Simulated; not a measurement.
# Bands by layer and vacuum level of monolayer SnF4, part 4 of 5

Wanted: the bands by layer, the work function or ionisation potential, and valence spectra of monolayer SnF4.

DFT, r2SCAN, plane-wave PAW, default files, scalar-relativistic (the session's first sound run).

So far, gap on the k-mesh (eV): step 2 (the crystal that the slab is cut from) 2.95.

## (5) With spin–orbit coupling

This step: DFT, r2SCAN, plane-wave PAW, default files, with spin-orbit coupling.

Spin–orbit coupling splits and shifts levels of heavy atoms, so the bands are solved again with spinors.

Input file input.yaml:

```yaml
crystal:
  lattice:
    - [4.8787672587, -0.0034736965, 0.0]
    - [0.0036779109, 4.8752673506, 0.0]
    - [0.0, 0.0, 17.4220801002]
  atoms:
    - { symbol: F, position: [0.3062635513, 0.6343313003, 0.5634568559] }
    - { symbol: F, position: [0.1813336647, 0.1343235658, 0.563455646] }
    - { symbol: F, position: [0.8062712699, 0.7583409297, 0.5634662061] }
    - { symbol: F, position: [0.6813490648, 0.2583468861, 0.5634587995] }
    - { symbol: Sn, position: [0.4938162264, 0.9463648392, 0.5002022848] }
    - { symbol: Sn, position: [0.9938199144, 0.4463700124, 0.5002013076] }
    - { symbol: F, position: [0.1813486047, 0.7583868958, 0.4369453325] }
    - { symbol: F, position: [0.3063087904, 0.2583910385, 0.4369458584] }
    - { symbol: F, position: [0.6813442172, 0.6344106004, 0.43693533] }
    - { symbol: F, position: [0.8062946912, 0.1344058948, 0.4369426712] }
kpoints:
  mp_grid: { grid: [6, 6, 1] }
  band_path:
    path: [[0.5, 0.5, 0.0], [0.0, 0.0, 0.0], [0.5, 0.0, 0.0], [0.5, 0.5, 0.0]]
    npoints: 20
scf:
  occupations: { method: fermi_dirac, width: 0.02 }
  n_extra_bands: 20
hamiltonian:
  xc: r2scan
  pseudopotentials: { kind: paw_fr }
output:
  forces: true
  write_potential: true
  volumetric_format: []
  fatbands: true
magnetization:
  noncollinear: true
  spin_orbit: true
```

Launch:

```bash
$ dft run input.yaml --threads 4 --pin off --max-ram 8192MiB --backend cpu --events-out ev --progress --plain --runs-dir out
```

Numbers of over 12 decimals in the logs are rounded to 6 here.

The program printed:

```text
[...]
non-collinear run that drives no moment, with spin-orbit: no starting moment large enough to seed its density (crystal.atoms[].spin), no starting occupations that ask for one, no magnetisation constraint and no magnetic field, so the semilocal B_xc is pinned to zero
Crystal: 10 atoms, lattice volume = 414.390 Å³
Basis set: ecut = 500 eV, 10519 PW (Γ), exchange–correlation on 144×144×512 points (64 copies of the dense FFT grid, shifted against one another)
Bands: 104, of which v1, the nominal top of the filled ones, is band 84 counted from 1 (83 counted from 0)
Symmetry: 1 space group operations + 1 with time reversal
[...]
k-points: 20 of 36 (time reversal used)
Projection manifold: j_resolved (fully-relativistic pseudo-atomic orbitals)
[...]
SCF iter   1: F=—  HF=-18542.194849 eV  |F-HF|=—  |Δ(HF+E_count)|=         —  Δρ=7.28e-2  dr2=1.97e1  dr2_τ=2.94e-1  dr2_m=0.00e0 (ungated)  ethr=3.10e-3  |M|=0.00e0 ∫|m|=0.00e0 μB  |m|>n=0.0e0 m-floor=0.0e0 τ_xc=0.0e0  β_m=0.30  ⟨swp⟩=10.4  Hψ=12629  notcnv=0  defer=76
[...]
spin=Noncollinear: Resta preconditioning applied to the charge; magnetization (m_x, m_y, m_z) channels mix plain (no charge-response kernel on spin).
SCF iter   2: F=—  HF=-18537.160789 eV  |F-HF|=—  |Δ(HF+E_count)|=    5.03e0  Δρ=3.08e-2  dr2=3.29e0  dr2_τ=4.85e-2  dr2_m=0.00e0 (ungated)  ethr=3.10e-3  |M|=0.00e0 ∫|m|=0.00e0 μB  |m|>n=0.0e0 m-floor=0.0e0 τ_xc=0.0e0  β_m=0.39  ⟨swp⟩=3.0  Hψ=4314  notcnv=0  defer=320
[...]
SCF iter   8: F=-18536.809005 eV  HF=-18536.809005 eV  |F-HF|=7.13e-8  |Δ(HF+E_count)|=   9.50e-7  Δρ=7.64e-6  dr2=9.43e-8  dr2_τ=5.21e-9  dr2_m=0.00e0 (ungated)  ethr=1.19e-10  |M|=0.00e0 ∫|m|=0.00e0 μB  |m|>n=0.0e0 m-floor=0.0e0 τ_xc=0.0e0  ⟨swp⟩=23.4  Hψ=23150  notcnv=0
SCF 1 converged in 8 iterations: F = -18536.809005 eV  dr2 = 9.43e-8
[...]
SCF converged after 8 iterations
Magnetization: |M| = 0.0000 μB,  M = (+0.0000, +0.0000, +0.0000) μB
Absolute magnetization: 0.0000 μB (∫|m|)
  site 0: m = (+0.0000, +0.0000, +0.0000) μB, |m| = 0.0000 μB  (R = 0.86 Å)
  site 1: m = (+0.0000, +0.0000, +0.0000) μB, |m| = 0.0000 μB  (R = 0.86 Å)
  site 2: m = (+0.0000, +0.0000, +0.0000) μB, |m| = 0.0000 μB  (R = 0.86 Å)
  site 3: m = (+0.0000, +0.0000, +0.0000) μB, |m| = 0.0000 μB  (R = 0.86 Å)
  site 4: m = (+0.0000, +0.0000, +0.0000) μB, |m| = 0.0000 μB  (R = 0.86 Å)
  site 5: m = (+0.0000, +0.0000, +0.0000) μB, |m| = 0.0000 μB  (R = 0.86 Å)
  site 6: m = (+0.0000, +0.0000, +0.0000) μB, |m| = 0.0000 μB  (R = 0.86 Å)
  site 7: m = (+0.0000, +0.0000, +0.0000) μB, |m| = 0.0000 μB  (R = 0.86 Å)
  site 8: m = (+0.0000, +0.0000, +0.0000) μB, |m| = 0.0000 μB  (R = 0.86 Å)
  site 9: m = (+0.0000, +0.0000, +0.0000) μB, |m| = 0.0000 μB  (R = 0.86 Å)
Free energy (F): -18536.809005 eV
[...]
Internal energy: -18536.809005 eV  (E = F + TS)
E sigma→0 (E₀):  -18536.809005 eV
Fermi energy:    -4.381350 eV
[...]
--- Forces (eV/Å), atoms counted from 1 ---
  atom   1  F      0.00255487    -0.00291335     0.00672851
  atom   2  F     -0.00139633    -0.00273575     0.00656520
  atom   3  F      0.00097991     0.00322913     0.00558762
  atom   4  F     -0.00181658     0.00352582     0.00661301
  atom   5  Sn     0.00038995     0.00002131    -0.00047138
  atom   6  Sn    -0.00085572    -0.00009835    -0.00077821
  atom   7  F     -0.00214487     0.00314341    -0.00639647
  atom   8  F      0.00137511     0.00295994    -0.00631426
  atom   9  F     -0.00076599    -0.00341451    -0.00521256
  atom  10  F      0.00165218    -0.00361413    -0.00633851
  max |Σ_I F_I| component: 1.04e-4 eV/Å
--- Band table (eV; the first three rows and the last of 20) ---
  k-point 0: bands = [... 80 lower, -6.6709, -6.6709, -6.6405, -6.6405, -2.1444, -2.1444, 1.1714, 1.1714, ... 16 higher]
  k-point 1: bands = [... 80 lower, -6.6865, -6.6865, -6.6733, -6.6733, -1.8298, -1.8298, 1.0078, 1.0078, ... 16 higher]
  k-point 2: bands = [... 80 lower, -6.7226, -6.7226, -6.6990, -6.6989, -1.0895, -1.0895, 0.5203, 0.5203, ... 16 higher]
  k-point 19: bands = [... 80 lower, -7.0119, -7.0119, -7.0114, -7.0114, 0.1020, 0.1020, 0.1022, 0.1022, ... 16 higher]
```

Run time: 8.7 min. Hardware: 4 threads of Arm Neoverse V2, shared host; peak memory 5 GiB; 35 min of CPU time.

Numbers from this step:

* free energy: -18536.8090 eV
* Fermi energy: -4.381 eV
* gap on the k-mesh: 4.496 eV
* gap on the path: 4.496 eV
* least direct gap on the path: 4.496 eV
* valence top on path: 0 eV
* ionisation potential, upper face: 10.48 eV
* upper vacuum level less the lowest empty level (Kohn–Sham affinity): 5.983 eV
* ionisation potential, lower face: 10.48 eV

Electronic bands along the path, in eV, zero at the valence-band maximum; v1 is the highest filled band, c1 the lowest empty one:

| point | v4 | v3 | v2 | v1 |
| --- | --- | --- | --- | --- |
| M | -0.37 | -0.37 | -0.37 | -0.37 |
| halfway | -0.19 | -0.19 | -0.15 | -0.15 |
| Γ | -0.03 | -0.03 | 0.00 | 0.00 |
| halfway | -0.05 | -0.05 | -0.05 | -0.05 |
| X | -0.09 | -0.09 | -0.09 | -0.09 |
| halfway | -0.23 | -0.23 | -0.23 | -0.23 |
| M | -0.37 | -0.37 | -0.37 | -0.37 |

The two runs compared:

```
                                                                quantity  this run  base run  difference
                                   ionisation potential, upper face (eV)    10.479    10.497     -0.0175
upper vacuum level less the lowest empty level (Kohn–Sham affinity) (eV)    5.9833    5.9885    -0.00520
                                                  gap on the k-mesh (eV)    4.4962    4.5085     -0.0123
```

## (6) Density and potential on the grid

This step: DFT, r2SCAN, plane-wave PAW, default files, scalar-relativistic.

The density, the localisation function and the potential are written on the grid, to look at the bonding.

input.yaml: that of step 5 with these lines changed.

```diff
@@ -18,18 +18,13 @@
   mp_grid: { grid: [6, 6, 1] }
-  band_path:
-    path: [[0.5, 0.5, 0.0], [0.0, 0.0, 0.0], [0.5, 0.0, 0.0], [0.5, 0.5, 0.0]]
-    npoints: 20
 scf:
   occupations: { method: fermi_dirac, width: 0.02 }
-  n_extra_bands: 20
+  n_extra_bands: 10
 hamiltonian:
   xc: r2scan
-  pseudopotentials: { kind: paw_fr }
+  pseudopotentials: { kind: paw }
 output:
   forces: true
+  write_density: true
   write_potential: true
-  volumetric_format: []
-  fatbands: true
-magnetization:
-  noncollinear: true
-  spin_orbit: true
+  elf: true
+  volumetric_format: npy
```

The program printed:

```text
[...]
Crystal: 10 atoms, lattice volume = 414.390 Å³
Basis set: ecut = 500 eV, 10519 PW (Γ), exchange–correlation on 144×144×512 points (64 copies of the dense FFT grid, shifted against one another)
Bands: 52, of which v1, the nominal top of the filled ones, is band 42 counted from 1 (41 counted from 0)
Symmetry: 1 space group operations
[...]
k-points: 20 of 36 (time reversal used)
[...]
SCF iter   1: F=—  HF=-18557.516342 eV  |F-HF|=—  |Δ(HF+E_count)|=         —  Δρ=7.88e-3  dr2=2.33e-1  dr2_τ=3.36e-1  ethr=1.77e-3  ⟨swp⟩=8.4  Hψ=4714  notcnv=0  defer=4
[...]
SCF iter   8: F=-18557.615692 eV  HF=-18557.615692 eV  |F-HF|=6.48e-9  |Δ(HF+E_count)|=   3.26e-9  Δρ=1.05e-6  dr2=2.66e-9  dr2_τ=4.78e-10  ethr=1.19e-10  ⟨swp⟩=22.4  Hψ=9098  notcnv=0
SCF 1 converged in 8 iterations: F = -18557.615692 eV  dr2 = 2.66e-9
[...]
SCF converged after 8 iterations
Free energy (F): -18557.615692 eV
[...]
Internal energy: -18557.615692 eV  (E = F + TS)
E sigma→0 (E₀):  -18557.615692 eV
Fermi energy:    -4.385529 eV
[...]
--- Forces (eV/Å), atoms counted from 1 ---
  atom   1  F      0.00275794    -0.00316536     0.00741059
  atom   2  F     -0.00160466    -0.00300576     0.00728426
  atom   3  F      0.00116582     0.00348343     0.00625678
  atom   4  F     -0.00199908     0.00379581     0.00730647
  atom   5  Sn     0.00032637     0.00007733    -0.00043441
  atom   6  Sn    -0.00078343    -0.00016154    -0.00074363
  atom   7  F     -0.00235101     0.00339804    -0.00711315
  atom   8  F      0.00157757     0.00323150    -0.00704522
  atom   9  F     -0.00094705    -0.00367036    -0.00590126
  atom  10  F      0.00183742    -0.00388630    -0.00703713
  max |Σ_I F_I| component: 9.68e-5 eV/Å
--- Band table (eV; the first three rows and the last of 20) ---
  k-point 0: bands = [... 38 lower, -6.6884, -6.6845, -6.6595, -6.6578, -2.1493, 1.1658, 2.7146, 3.8249, ... 6 higher]
  k-point 1: bands = [... 38 lower, -6.8564, -6.8399, -6.6874, -6.6744, -1.8345, 1.0026, 2.9584, 3.9885, ... 6 higher]
  k-point 2: bands = [... 38 lower, -6.9351, -6.7916, -6.7224, -6.6992, -1.0939, 0.5156, 3.6137, 4.4684, ... 6 higher]
  k-point 19: bands = [... 38 lower, -7.0216, -7.0210, -7.0122, -7.0117, 0.0969, 0.0972, 4.9979, 4.9980, ... 6 higher]
```

Elapsed: 24 s, on 4 threads; peak memory 1.5 GiB; 94 s of CPU time.

Numbers from this step:

```
free energy                                                         : -18557.6157 eV
Fermi energy                                                        : -4.386 eV
gap on the k-mesh                                                   : 4.508 eV
ionisation potential, upper face                                    : 10.50 eV
upper vacuum level less the lowest empty level (Kohn–Sham affinity) : 5.989 eV
ionisation potential, lower face                                    : 10.50 eV
```

ELF in the ca plane at fractional y = 0.134, with atoms of F within 0.2 Å of it. It is the smooth field of the valence electrons, not physical close to the nuclei.

Ten even steps from '0' (0.00) to '9' (0.83), each cell a mean:
```
00000000000000002689840000000000000000000000
00000000000000014897961123200000000000000000
00000000000000015997860488630000000000000000
00000000000000003699831599841000000000000000
00000000000000000134211478631000000000000000
00000000000000000001111133210000000000000000
00000000000000000255311111000000000000000000
00000000000000002689721366420000000000000000
00000000000000002699821799962000000000000000
00000000000000001467513977973000000000000000
00000000000000000011102899962000000000000000
00000000000000000012101477520000000000000000
```
Columns run along c (17.4 Å), rows up along a (4.9 Å). Atoms in or near the plane, at fractional coordinates: F at (0.56, 0.18), F at (0.44, 0.81).

Electrostatic potential energy in the ca plane at fractional y = 0.134, with atoms of F within 0.2 Å of it. With pseudopotentials it is smooth inside the atoms' cores, unlike the true potential.

Values in eV, 7 rows by 16 columns, each cell a mean:
```
  4   4   4   4   4   4  -5 -10  -1   3   4   4   4   4   4   4
  4   4   4   4   4   4  -9 -15  -4  -2   4   4   4   4   4   4
  4   4   4   4   4   4   1  -9 -12  -5   4   4   4   4   4   4
  4   4   4   4   4   4   1 -12 -15   0   4   4   4   4   4   4
  4   4   4   4   4   4  -2 -12  -9  -3   4   4   4   4   4   4
  4   4   4   4   4   4   2  -3 -12 -14   4   4   4   4   4   4
  4   4   4   4   4   4   3   0  -5  -5   4   4   4   4   4   4
```
Columns run along c (17.4 Å; values clipped at the 3rd and 97th percentile), rows up along a (4.9 Å). Atoms in or near the plane, at fractional coordinates: F at (0.56, 0.18), F at (0.44, 0.81).

Valence density in the ca plane at fractional y = 0.134, with atoms of F within 0.2 Å of it. It is the smooth field of the valence electrons, not physical close to the nuclei.

Ten steps, logarithmic in the rise over the least value, from '0' (0 e/Å³) to '9' (10 e/Å³), each cell a mean:
```
00000000000000000256521111000000000000000000
00000000000000001489841122100000000000000000
00000000000000001489842344310000000000000000
00000000000000000257532466310000000000000000
00000000000000000123333455310000000000000000
00000000000000000012234332100000000000000000
00000000000000000134333321100000000000000000
00000000000000000246532344200000000000000000
00000000000000000256532578510000000000000000
00000000000000000134322699620000000000000000
00000000000000000011112588520000000000000000
00000000000000000012211344210000000000000000
```
Columns run along c (17.4 Å), rows up along a (4.9 Å). Atoms in or near the plane, at fractional coordinates: F at (0.56, 0.18), F at (0.44, 0.81).

## (7) Maps in the surface zone

Analysers record intensity over the zone at fixed energy, so the same weights are taken on a square grid of wave vectors.

input.yaml: that of step 6 with these lines changed.

```diff
@@ -26,5 +26,20 @@
   forces: true
-  write_density: true
   write_potential: true
-  elf: true
-  volumetric_format: npy
+  volumetric_format: []
+  eigenstates:
+    kpoints:
+      - [0.4009843, 0.4005356, 0.0]
+      - [0.4759146, 0.4005921, 0.0]
+      - [-0.4491551, 0.4006486, 0.0]
+      - [-0.3742248, 0.4007051, 0.0]
+      - [-0.2992944, 0.4007616, 0.0]
+      - [-0.2243641, 0.4008181, 0.0]
+      # [... 137 more points ...]
+      - [-0.0749303, -5.65e-05, 0.0]
+      - [0.0, 0.0, 0.0]
+    e_range: [-3.0, 1.5]
+    unfold:
+      supercell_matrix: [[1, 0, 0], [0, 1, 0], [0, 0, 1]]
+      layers:
+        axis: 3
+        edges: [0.207347, 0.408243, 0.465762, 0.53464, 0.592165, 0.79306]
```

The program printed:

```text
[...]
Crystal: 10 atoms, lattice volume = 414.390 Å³
Basis set: ecut = 500 eV, 10519 PW (Γ), exchange–correlation on 144×144×512 points (64 copies of the dense FFT grid, shifted against one another)
Bands: 52, of which v1, the nominal top of the filled ones, is band 42 counted from 1 (41 counted from 0)
Symmetry: 1 space group operations
[...]
k-points: 20 of 36 (time reversal used)
[...]
SCF iter   1: F=—  HF=-18557.516342 eV  |F-HF|=—  |Δ(HF+E_count)|=         —  Δρ=7.88e-3  dr2=2.33e-1  dr2_τ=3.36e-1  ethr=1.77e-3  ⟨swp⟩=8.4  Hψ=4714  notcnv=0  defer=4
[...]
SCF iter   8: F=-18557.615692 eV  HF=-18557.615692 eV  |F-HF|=6.48e-9  |Δ(HF+E_count)|=   3.26e-9  Δρ=1.05e-6  dr2=2.66e-9  dr2_τ=4.78e-10  ethr=1.19e-10  ⟨swp⟩=22.4  Hψ=9098  notcnv=0
SCF 1 converged in 8 iterations: F = -18557.615692 eV  dr2 = 2.66e-9
[...]
SCF converged after 8 iterations
Free energy (F): -18557.615692 eV
[...]
Internal energy: -18557.615692 eV  (E = F + TS)
E sigma→0 (E₀):  -18557.615692 eV
Fermi energy:    -4.385529 eV
[...]
--- Forces (eV/Å), atoms counted from 1 ---
  atom   1  F      0.00275794    -0.00316536     0.00741059
  atom   2  F     -0.00160466    -0.00300576     0.00728426
  atom   3  F      0.00116582     0.00348343     0.00625678
  atom   4  F     -0.00199908     0.00379581     0.00730647
  atom   5  Sn     0.00032637     0.00007733    -0.00043441
  atom   6  Sn    -0.00078343    -0.00016154    -0.00074363
  atom   7  F     -0.00235101     0.00339804    -0.00711315
  atom   8  F      0.00157757     0.00323150    -0.00704522
  atom   9  F     -0.00094705    -0.00367036    -0.00590126
  atom  10  F      0.00183742    -0.00388630    -0.00703713
  max |Σ_I F_I| component: 9.68e-5 eV/Å
--- Band table (eV; the first three rows and the last of 20) ---
  k-point 0: bands = [... 38 lower, -6.6884, -6.6845, -6.6595, -6.6578, -2.1493, 1.1658, 2.7146, 3.8249, ... 6 higher]
  k-point 1: bands = [... 38 lower, -6.8564, -6.8399, -6.6874, -6.6744, -1.8345, 1.0026, 2.9584, 3.9885, ... 6 higher]
  k-point 2: bands = [... 38 lower, -6.9351, -6.7916, -6.7224, -6.6992, -1.0939, 0.5156, 3.6137, 4.4684, ... 6 higher]
  k-point 19: bands = [... 38 lower, -7.0216, -7.0210, -7.0122, -7.0117, 0.0969, 0.0972, 4.9979, 4.9980, ... 6 higher]
```

Wall time 2.6 min (4 threads); peak memory 2.7 GiB.

A(k, E = -0.30 eV), top over kx and ky. Zero: valence-band maximum; centre [0, 0, 0]; axes [1, 0, 0], [0, 1, 0].

Ten even steps from '0' (0.194 eV⁻¹) to '9' (0.517 eV⁻¹):
```
99998532223579999
98898532223589889
98898532223589889
99997533333579999
88876544444567888
55555445554455555
33334431113443333
32234510001543223
22234510001543222
32234510001543223
33334431113443333
55555445554455555
88876544444567888
99997533333579999
98898532223589889
98898532223589889
99997532223589999
```
Columns: kx (Å⁻¹) from -0.772 to 0.772; rows upwards: ky (Å⁻¹) from -0.772 to 0.772.

Levels are drawn here with a half width of 0.1 eV, so heights of A(k,E) don't compare between steps with other widths.

In the map at -0.30 eV the intensity peaks 1.09 Å⁻¹ from the map's centre (the map runs past the first zone), and 100 % of the points pass 30 % of that peak; the grid step of 0.10 Å⁻¹ is coarse against sharp contours.

(Continued in part 5 of 5.)

[Logs are printed without paths, hosts, clocks, repeated set-up lines and the standing remarks that a program may print on its own settings, such as how far it seeks lower states.]

[Hosts, paths, dates, database ids (printed as entryN), source tags and the programs' standing remarks are cut or masked in the printed files.]

[Maps of the electrostatic potential energy from the program leave out the sawtooth potential of an applied field or a dipole correction, so their vacuum need not be flat; work functions include it.]
